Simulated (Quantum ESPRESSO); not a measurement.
# Angle-resolved view of monolayer BaBiClO2, part 3 of 12

Aim: the bands that angle-resolved photoemission would see on monolayer BaBiClO2, and the vacuum level.

Quantum ESPRESSO 7.5; DFT, PBEsol, plane waves, norm-conserving PseudoDojo pseudopotentials, scalar-relativistic (the session's first sound run).

So far, gap on the k-mesh (eV): step 2 (the crystal that the slab is cut from) 1.50.

## 4. Self-consistent run

The self-consistent run comes first.

The input, scf.in:

```
&control
  calculation = 'scf'
  prefix = 'pes'
  outdir = './tmp'
  pseudo_dir = './pp'
  tprnfor = .true.
  tefield = .true.
  dipfield = .true.
/
&system
  ibrav = 0
  nat = 5
  ntyp = 4
  ecutwfc = 84.0
  ecutrho = 336.0
  occupations = 'smearing'
  nbnd = 30
  smearing = 'fd'
  degauss = 0.00147
  edir = 3
  emaxpos = 0.98
  eopreg = 0.04
  eamp = 0.0
/
&electrons
  conv_thr = 5e-09
  mixing_beta = 0.3
  electron_maxstep = 120
  mixing_mode = 'local-TF'
/
ATOMIC_SPECIES
Cl 35.4500 Cl.upf
Ba 137.3270 Ba.upf
O 15.9990 O.upf
Bi 208.9804 Bi.upf
CELL_PARAMETERS angstrom
 4.096523760 0.000000000 0.000000000
 0.000000000 4.096523760 0.000000000
 0.000000000 0.000000000 19.255402680
ATOMIC_POSITIONS crystal
Cl -0.000000010 -0.000000020 0.591042410
Ba 0.500000000 0.500000000 0.530421640
O 0.500000000 0.000000010 0.441551590
O 0.000000010 0.500000010 0.441551600
Bi 0.000000000 0.000000000 0.398331830
K_POINTS automatic
6 6 1 0 0 0
```

On the command line:

```
> OMP_NUM_THREADS=1 mpirun -n 8 pw.x -nk 4 -in scf.in > scf.out
```

Output:

```text
[banner, memory and clock lines left out]
Program PWSCF v.7.5 starts

          URL

     Presently no symmetry can be used with electric field

     bravais-lattice index     =            0
     lattice parameter (alat)  =       7.7413  a.u.
     unit-cell volume          =    2180.6209 (a.u.)^3
     number of atoms/cell      =            5
     number of atomic types    =            4
     number of electrons       =        44.00
     number of Kohn-Sham states=           30
     kinetic-energy cutoff     =      84.0000  Ry
     charge density cutoff     =     336.0000  Ry
     scf convergence threshold =      5.0E-09
     mixing beta               =       0.3000
     number of iterations used =            8  local-TF  mixing
     Exchange-correlation= PBESOL
                           (   1   4  10   8   0   0   0)

     celldm(1)=   7.741308  celldm(2)=   0.000000  celldm(3)=   0.000000
     celldm(4)=   0.000000  celldm(5)=   0.000000  celldm(6)=   0.000000

     crystal axes: (cart. coord. in units of alat)
               a(1) = (   1.000000   0.000000   0.000000 )
               a(2) = (   0.000000   1.000000   0.000000 )
               a(3) = (   0.000000   0.000000   4.700425 )

     reciprocal axes: (cart. coord. in units 2 pi/alat)
               b(1) = (  1.000000  0.000000  0.000000 )
               b(2) = (  0.000000  1.000000  0.000000 )
               b(3) = (  0.000000  0.000000  0.212747 )

     PseudoPot. # 1 for Cl read from file:
     ./pp/Cl.upf
     Pseudo is Norm-conserving + core correction, Zval =  7.0
     Generated using ONCVPSP code by D. R. Hamann
     Using radial grid of 1028 points,  6 beta functions with:
                l(1) =   0
                l(2) =   0
                l(3) =   1
                l(4) =   1
                l(5) =   2
                l(6) =   2

     PseudoPot. # 2 for Ba read from file:
     ./pp/Ba.upf
     Pseudo is Norm-conserving + core correction, Zval = 10.0
     Generated using ONCVPSP code by D. R. Hamann
     Using radial grid of 1936 points,  6 beta functions with:
                l(1) =   0
                l(2) =   0
                l(3) =   1
                l(4) =   1
                l(5) =   2
                l(6) =   2

     PseudoPot. # 3 for O  read from file:
     ./pp/O.upf
     Pseudo is Norm-conserving + core correction, Zval =  6.0
     Generated using ONCVPSP code by D. R. Hamann
     Using radial grid of  936 points,  5 beta functions with:
                l(1) =   0
                l(2) =   0
                l(3) =   1
                l(4) =   1
                l(5) =   2

     PseudoPot. # 4 for Bi read from file:
     ./pp/Bi.upf
     Pseudo is Norm-conserving + core correction, Zval = 15.0
     Generated using ONCVPSP code by D. R. Hamann
     Using radial grid of 1472 points,  6 beta functions with:
                l(1) =   0
                l(2) =   0
                l(3) =   1
                l(4) =   1
                l(5) =   2
                l(6) =   2

     atomic species   valence    mass     pseudopotential
     Cl                7.00    35.45000     Cl( 1.00)
     Ba               10.00   137.32700     Ba( 1.00)
     O                 6.00    15.99900     O ( 1.00)
     Bi               15.00   208.98040     Bi( 1.00)

     No symmetry found

   Cartesian axes

     site n.     atom                  positions (alat units)
         1        Cl     tau(   1) = (  -0.0000000  -0.0000000   2.7781505  )
         2        Ba     tau(   2) = (   0.5000000   0.5000000   2.4932071  )
         3        O      tau(   3) = (   0.5000000   0.0000000   2.0754801  )
         4        O      tau(   4) = (   0.0000000   0.5000000   2.0754802  )
         5        Bi     tau(   5) = (   0.0000000   0.0000000   1.8723289  )

     number of k points=    20  Fermi-Dirac smearing, width (Ry)=  0.0015
                       cart. coord. in units 2pi/alat
        k(    1) = (   0.0000000   0.0000000   0.0000000), wk =   0.0555556
        k(    2) = (   0.0000000   0.1666667   0.0000000), wk =   0.1111111
        k(    3) = (   0.0000000   0.3333333   0.0000000), wk =   0.1111111
        k(    4) = (   0.0000000  -0.5000000   0.0000000), wk =   0.0555556
        k(    5) = (   0.1666667   0.0000000   0.0000000), wk =   0.1111111
        k(    6) = (   0.1666667   0.1666667   0.0000000), wk =   0.1111111
        k(    7) = (   0.1666667   0.3333333   0.0000000), wk =   0.1111111
        k(    8) = (   0.1666667  -0.5000000   0.0000000), wk =   0.1111111
        k(    9) = (   0.1666667  -0.3333333   0.0000000), wk =   0.1111111
        k(   10) = (   0.1666667  -0.1666667   0.0000000), wk =   0.1111111
        k(   11) = (   0.3333333   0.0000000   0.0000000), wk =   0.1111111
        k(   12) = (   0.3333333   0.1666667   0.0000000), wk =   0.1111111
        k(   13) = (   0.3333333   0.3333333   0.0000000), wk =   0.1111111
        k(   14) = (   0.3333333  -0.5000000   0.0000000), wk =   0.1111111
        k(   15) = (   0.3333333  -0.3333333   0.0000000), wk =   0.1111111
        k(   16) = (   0.3333333  -0.1666667   0.0000000), wk =   0.1111111
        k(   17) = (  -0.5000000   0.0000000   0.0000000), wk =   0.0555556
        k(   18) = (  -0.5000000   0.1666667   0.0000000), wk =   0.1111111
        k(   19) = (  -0.5000000   0.3333333   0.0000000), wk =   0.1111111
        k(   20) = (  -0.5000000  -0.5000000   0.0000000), wk =   0.0555556

     Dense  grid:   226865 G-vectors     FFT dimensions: (  45,  45, 216)

     Initial potential from superposition of free atoms

     starting charge      43.9840, renormalised to      44.0000

     negative rho (up, down):  2.366E-05 0.000E+00

     Adding external electric field

     Computed dipole along edir(3) :
        Dipole                0.0311 Ry au,          0.0791 Debye
        Dipole field          0.0002 Ry au,

        Potential amp.       -0.0125 Ry
        Total length         34.9319 bohr

     Starting wfcs are   26 randomized atomic wfcs +    4 random wfcs

     per-process dynamical memory:   102.6 Mb

     Self-consistent Calculation

     iteration #  1     ecut=    84.00 Ry     beta= 0.30
     Davidson diagonalization with overlap
     ethr =  1.00E-02,  avg # of iterations =  5.5

     negative rho (up, down):  2.804E-08 0.000E+00

     Adding external electric field

     Computed dipole along edir(3) :
        Dipole                0.0103 Ry au,          0.0262 Debye
        Dipole field          0.0001 Ry au,

        Potential amp.       -0.0041 Ry
        Total length         34.9319 bohr

[...]
Davidson diagonalization with overlap
     ethr =  7.27E-10,  avg # of iterations =  2.2

     negative rho (up, down):  1.384E-07 0.000E+00

     Adding external electric field

     Computed dipole along edir(3) :
        Dipole               -0.4283 Ry au,         -1.0886 Debye
        Dipole field         -0.0025 Ry au,

        Potential amp.        0.1724 Ry
        Total length         34.9319 bohr

     total energy              =    -319.06436981 Ry
     estimated scf accuracy    <       0.00000015 Ry

     iteration # 22     ecut=    84.00 Ry     beta= 0.30
     Davidson diagonalization with overlap
     ethr =  3.51E-10,  avg # of iterations =  3.6

     negative rho (up, down):  1.189E-06 0.000E+00

     Adding external electric field

     Computed dipole along edir(3) :
        Dipole               -0.4287 Ry au,         -1.0898 Debye
        Dipole field         -0.0025 Ry au,

        Potential amp.        0.1726 Ry
        Total length         34.9319 bohr

     total energy              =    -319.06437023 Ry
     estimated scf accuracy    <       0.00000010 Ry

     iteration # 23     ecut=    84.00 Ry     beta= 0.30
     Davidson diagonalization with overlap
     ethr =  2.20E-10,  avg # of iterations =  4.3

     negative rho (up, down):  1.017E-06 0.000E+00

     Adding external electric field

     Computed dipole along edir(3) :
        Dipole               -0.4286 Ry au,         -1.0895 Debye
        Dipole field         -0.0025 Ry au,

        Potential amp.        0.1726 Ry
        Total length         34.9319 bohr

     total energy              =    -319.06437026 Ry
     estimated scf accuracy    <       0.00000002 Ry

     iteration # 24     ecut=    84.00 Ry     beta= 0.30
     Davidson diagonalization with overlap
     ethr =  4.39E-11,  avg # of iterations =  1.6

     Adding external electric field

     Computed dipole along edir(3) :
        Dipole               -0.4286 Ry au,         -1.0893 Debye
        Dipole field         -0.0025 Ry au,

        Potential amp.        0.1725 Ry
        Total length         34.9319 bohr

     End of self-consistent calculation

          k = 0.0000 0.0000 0.0000 ( 28331 PWs)   bands (ev):

   -26.1818 -23.3027 -23.2247 -23.1676 -23.1676 -22.9872 -18.5953 -16.4584
   -14.6551 -11.3146 -11.3146 -11.1285  -8.7883  -5.3119  -5.3119  -3.5208
    -2.6740  -2.6740  -2.6346  -1.8309  -1.8042  -1.8041  -0.0301   2.9251
     3.5971   4.2259   4.4066   5.0035   5.0035   5.3114

          k = 0.0000 0.1667 0.0000 ( 28353 PWs)   bands (ev):

   -26.1651 -23.2863 -23.2230 -23.1673 -23.1662 -22.9900 -18.4790 -16.6125
   -14.6954 -11.3083 -11.2829 -11.1538  -9.1586  -5.2398  -5.1762  -3.2873
    -2.8274  -2.7669  -2.6079  -2.0786  -1.9319  -1.5408   0.3795   2.9883
     3.6667   4.2069   4.5482   4.9917   5.0101   5.2794

          k = 0.0000 0.3333 0.0000 ( 28366 PWs)   bands (ev):

   -26.1313 -23.2612 -23.2268 -23.1666 -23.1483 -22.9958 -18.1509 -17.0230
   -14.7639 -11.3389 -11.2176 -11.1566  -9.7967  -5.0923  -4.6885  -3.3386
    -3.0745  -2.9002  -2.5953  -2.2416  -2.1340  -1.4589   1.5627   2.5287
     4.0395   4.6077   5.0641   5.1437   5.4140   5.6714

          k = 0.0000-0.5000 0.0000 ( 28362 PWs)   bands (ev):

   -26.1141 -23.2494 -23.2350 -23.1662 -23.1323 -22.9986 -17.8041 -17.4130
   -14.7955 -11.2859 -11.2296 -11.1841 -10.0717  -5.0187  -4.0812  -3.7547
    -3.3742  -2.9084  -2.4898  -2.4538  -2.0840  -1.4679   2.2473   2.4133
     4.4757   4.9069   5.1423   5.1686   5.3000   6.2973

          k = 0.1667 0.0000 0.0000 ( 28353 PWs)   bands (ev):

   -26.1651 -23.2863 -23.2230 -23.1673 -23.1662 -22.9900 -18.4790 -16.6125
   -14.6954 -11.3083 -11.2829 -11.1538  -9.1586  -5.2398  -5.1762  -3.2873
    -2.8274  -2.7669  -2.6079  -2.0786  -1.9319  -1.5408   0.3795   2.9883
     3.6667   4.2069   4.5482   4.9917   5.0101   5.2794

          k = 0.1667 0.1667 0.0000 ( 28350 PWs)   bands (ev):

   -26.1488 -23.2708 -23.2216 -23.1723 -23.1576 -22.9929 -18.3694 -16.7345
[...]
3.8790   4.0359   4.6073   5.0114   5.1785   5.4100

          k = 0.1667 0.3333 0.0000 ( 28327 PWs)   bands (ev):

[...]
4.0507   4.4874   4.7957   5.4140   5.7168   5.8609

          k = 0.1667-0.5000 0.0000 ( 28358 PWs)   bands (ev):

[...]
4.2269   4.7746   5.2589   5.3342   5.4657   6.4353

          k = 0.1667-0.3333 0.0000 ( 28327 PWs)   bands (ev):

[...]
4.0507   4.4874   4.7957   5.4140   5.7168   5.8609

          k = 0.1667-0.1667 0.0000 ( 28350 PWs)   bands (ev):

[...]
3.8790   4.0359   4.6073   5.0114   5.1785   5.4101

          k = 0.3333 0.0000 0.0000 ( 28366 PWs)   bands (ev):

[...]
4.0395   4.6077   5.0641   5.1436   5.4140   5.6714

          k = 0.3333 0.1667 0.0000 ( 28327 PWs)   bands (ev):

[...]
4.0507   4.4874   4.7957   5.4140   5.7168   5.8609

          k = 0.3333 0.3333 0.0000 ( 28324 PWs)   bands (ev):

[...]
3.4191   5.0008   5.0916   5.7830   6.4042   6.5278

          k = 0.3333-0.5000 0.0000 ( 28322 PWs)   bands (ev):

[...]
3.7697   5.4098   5.4928   5.7097   6.1810   6.5913

          k = 0.3333-0.3333 0.0000 ( 28324 PWs)   bands (ev):

[...]
3.4191   5.0008   5.0916   5.7830   6.4042   6.5278

          k = 0.3333-0.1667 0.0000 ( 28327 PWs)   bands (ev):

[...]
4.0507   4.4874   4.7957   5.4140   5.7168   5.8609

          k =-0.5000 0.0000 0.0000 ( 28362 PWs)   bands (ev):

[...]
4.4757   4.9070   5.1424   5.1686   5.3000   6.2972

          k =-0.5000 0.1667 0.0000 ( 28358 PWs)   bands (ev):

[...]
-14.7311 -11.4510 -11.3438 -11.1778 -10.5553  -4.7854  -3.8298  -3.5281
    -3.3869  -2.9296  -2.4564  -2.4406  -1.8864  -1.6712   2.3687   2.6777
     4.2269   4.7746   5.2589   5.3342   5.4658   6.4353

          k =-0.5000 0.3333 0.0000 ( 28322 PWs)   bands (ev):

   -26.0686 -23.2364 -23.2337 -23.1690 -23.0763 -23.0076 -17.5654 -17.4554
   -14.5925 -11.6208 -11.6086 -11.3514 -11.3210  -4.2386  -3.6575  -3.1980
    -3.0392  -2.8193  -2.8127  -2.4179  -2.1058  -1.4158   2.6394   3.0210
     3.7697   5.4098   5.4928   5.7097   6.1810   6.5912

          k =-0.5000-0.5000 0.0000 ( 28280 PWs)   bands (ev):

   -26.0532 -23.2370 -23.2370 -23.1660 -23.0526 -23.0105 -17.4717 -17.4716
   -14.5182 -11.8547 -11.6224 -11.6224 -11.4501  -3.5595  -3.4412  -3.4411
    -3.2759  -2.8400  -2.8400  -2.4028  -2.1536  -1.2326   2.8004   2.8005
     4.2732   5.5673   5.5719   6.0379   6.6455   6.6456

     the Fermi energy is    -0.6825 ev

!    total energy              =    -319.06437026 Ry
     estimated scf accuracy    <          3.7E-09 Ry
     smearing contrib. (-TS)   =      -0.00000000 Ry
     internal energy E=F+TS    =    -319.06437026 Ry

     The total energy is F=E-TS. E is the sum of the following terms:
     one-electron contribution =   -1430.09083422 Ry
     hartree contribution      =     726.85696323 Ry
     xc contribution           =     -81.74641091 Ry
     ewald contribution        =     465.91485317 Ry
     electric field correction =       0.00105847 Ry

     convergence has been achieved in  24 iterations

     Forces acting on atoms (cartesian axes, Ry/au):

     atom    1 type  1   force =    -0.00000005    0.00000015    0.00137903
     atom    2 type  2   force =    -0.00000004   -0.00000002    0.00123945
     atom    3 type  3   force =    -0.00000003    0.00000001   -0.00032921
     atom    4 type  3   force =     0.00000001   -0.00000008   -0.00032904
     atom    5 type  4   force =     0.00000011   -0.00000006   -0.00196022

     Total force =     0.002738     Total SCF correction =     0.000074

     XML data file, charge density, pseudopotentials, collected wavefunctions

                                        0.00s GPU  (     669 calls)
```

Elapsed: 1.8 min, on 8 MPI ranks of Arm Neoverse V1, shared host; 15 min of CPU time.

This step gave:

```
free energy  : -4341.0919 eV
Fermi energy : -0.6825 eV
```

## 5. Planar potential and vacuum level

pp.x writes the bare plus Hartree potential and average.x takes its planar mean, whose flat part in the vacuum is the vacuum level.

The input, pp.in:

```
&inputpp
  prefix = 'pes'
  outdir = './tmp'
  filplot = 'v.dat'
  plot_num = 11
/
```

The input, average.in:

```
1
v.dat
1.0
400
3
3.779
```

On the command line:

```
> OMP_NUM_THREADS=1 pp.x -in pp.in > pp.out
> OMP_NUM_THREADS=1 average.x < average.in > average.out
```

Output:

```text
[banner, memory and clock lines left out]
Program POST-PROC v.7.5 starts

          URL

     ./tmp/pes.save/

     IMPORTANT: XC functional enforced from input :
     Exchange-correlation= PBESOL
                           (   1   4  10   8   0   0   0)
     Any further DFT definition will be discarded
     Please, verify this is what you really want

     G-vector sticks info

     Adding external electric field

     Computed dipole along edir(3) :
        Dipole               -0.4286 Ry au,         -1.0893 Debye
        Dipole field         -0.0025 Ry au,

        Potential amp.        0.1725 Ry
        Total length         34.9319 bohr

     Calling punch_plot, plot_num =  11

     Adding external electric field

     Computed dipole along edir(3) :
        Dipole               -0.4286 Ry au,         -1.0893 Debye
        Dipole field         -0.0025 Ry au,

        Potential amp.        0.1725 Ry
        Total length         34.9319 bohr

     Writing data to file  v.dat
     Message from routine chdens:
     namelist plot not found or invalid, exiting
```

Elapsed: 2.1 s, on 1 MPI rank.

Numbers from this step:

```
ionisation potential, upper face                                    : 6.494 eV
upper vacuum level less the lowest empty level (Kohn–Sham affinity) : 5.292 eV
ionisation potential, lower face                                    : 4.049 eV
```

From the valence-band maximum. Planar mean, electrostatic potential against z:

```
z (Å)  planar mean, electrostatic potential (eV)
    0                                       5.27
    1                                       4.05
    2                                       4.05
    3                                       4.05
    4                                       4.05
    5                                       4.02
    6                                       3.64
    7                                      -1.54
    8                                      -7.23
    9                                      0.562
   10                                      -9.65
   11                                      -6.09
   12                                       2.63
   13                                       6.34
   14                                       6.49
   15                                       6.49
   16                                       6.49
   17                                       6.49
   18                                       6.49
   19                                       6.08
```

(Part 3 of 12 ends here.)

[Logs are printed without paths, hosts, clocks, repeated set-up lines and the standing remarks that a program may print on its own settings, such as how far it seeks lower states.]

[Hosts, paths, dates, database ids (printed as entryN), source tags and the programs' standing remarks are cut or masked in the printed files.]

[Maps of the electrostatic potential energy from the unnamed code leave out the sawtooth potential of an applied field or a dipole correction, so their vacuum need not be flat; work functions include it.]
